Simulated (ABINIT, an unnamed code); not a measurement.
KI (Cmcm), treated twice.

```
K I
1.0
     2.51266   -4.25523    0.00000
     2.51266    4.25523    0.00000
     0.00000    0.00000    8.67659
K I
2 2
Direct
  0.50000 0.50000 0.50000
  0.50000 0.50000 0.00000
  0.84023 0.15977 0.25000
  0.15977 0.84023 0.75000
```

The cell and positions are those that the Materials Project relaxed with its own functionals (PBE, PBE+U or r2SCAN), kept fixed. This is not the form that KI usually takes at ambient conditions. Spin-orbit coupling is left out unless a run names it.

The first (ABINIT, G0W0 on LDA, norm-conserving files, 3×3×1 mesh, 138 bands, screening to 114.3 eV, Godby-Needs plasmon pole) moved the gap on the mesh from 3.39 eV to 5.56 eV.

What gap does the second give (ABINIT, G0W0 on LDA, norm-conserving files, 3×3×1 mesh, 138 bands, screening to 114.3 eV, contour deformation)?

5.50 eV, that is −0.07 eV from the first. These two treatments agree here; that need not hold for other pole counts or grids.

In the G0W0 run levels were corrected at 1 k point alone, so a gap called «on the mesh» is the least over those, and an edge elsewhere would be missed.

The 3×3×1 mesh is coarse for this cell, which bears on the long-range parts of exchange and screening.

Wall times in the study that this comes from, which may hold more runs than are used here (ABINIT, LDA, KI, 4 atoms, cutoff 32 Ha), all on 4 MPI ranks of Arm Neoverse V1, shared host:

| run | k-mesh | bands | screening cutoff | frequencies | wall time |
| --- | --- | --- | --- | --- | --- |
| SCF | 6×6×4 | – | – | – | 90 s |
| states at fixed density | 3×3×1 | 347 | – | – | 4.1 min |
| screening | 3×3×1 | 138 | 4.2 Ha | plasmon pole | 33 s |
| G0W0 self-energy | 3×3×1 | 138 | 4.2 Ha | plasmon pole | 11 s |
| screening | 3×3×1 | 138 | 4.2 Ha | – | 54 s |
| G0W0 self-energy | 3×3×1 | 138 | 4.2 Ha | contour deformation | 8.1 s |

Each time is that of one step. Some steps read the files of earlier runs, which need not all be listed here.

[Paths, hosts, dates, memory and timing lines, banners, echoed tables and standing remarks are left out of the program output.]

[Logs are printed without paths, hosts, clocks, repeated set-up lines and the standing remarks that a program may print on its own settings, such as how far it seeks lower states.]

[Runs of the session that timed out or met a known fault of the program may be left out.]

[Hosts, paths, dates, database ids (printed as entryN), source tags and the programs' standing remarks are cut or masked in the printed files.]

[G0W0 gaps are taken among the corrected bands and points alone; a level outside them can change the order at an edge.]

[Where the unnamed code stands beside ABINIT at settings called matched, ABINIT's density can come from a denser mesh and the files from another edition; pairs whose starting gaps differed by over 0.03 eV were left out, so agreement reads better than it is.]
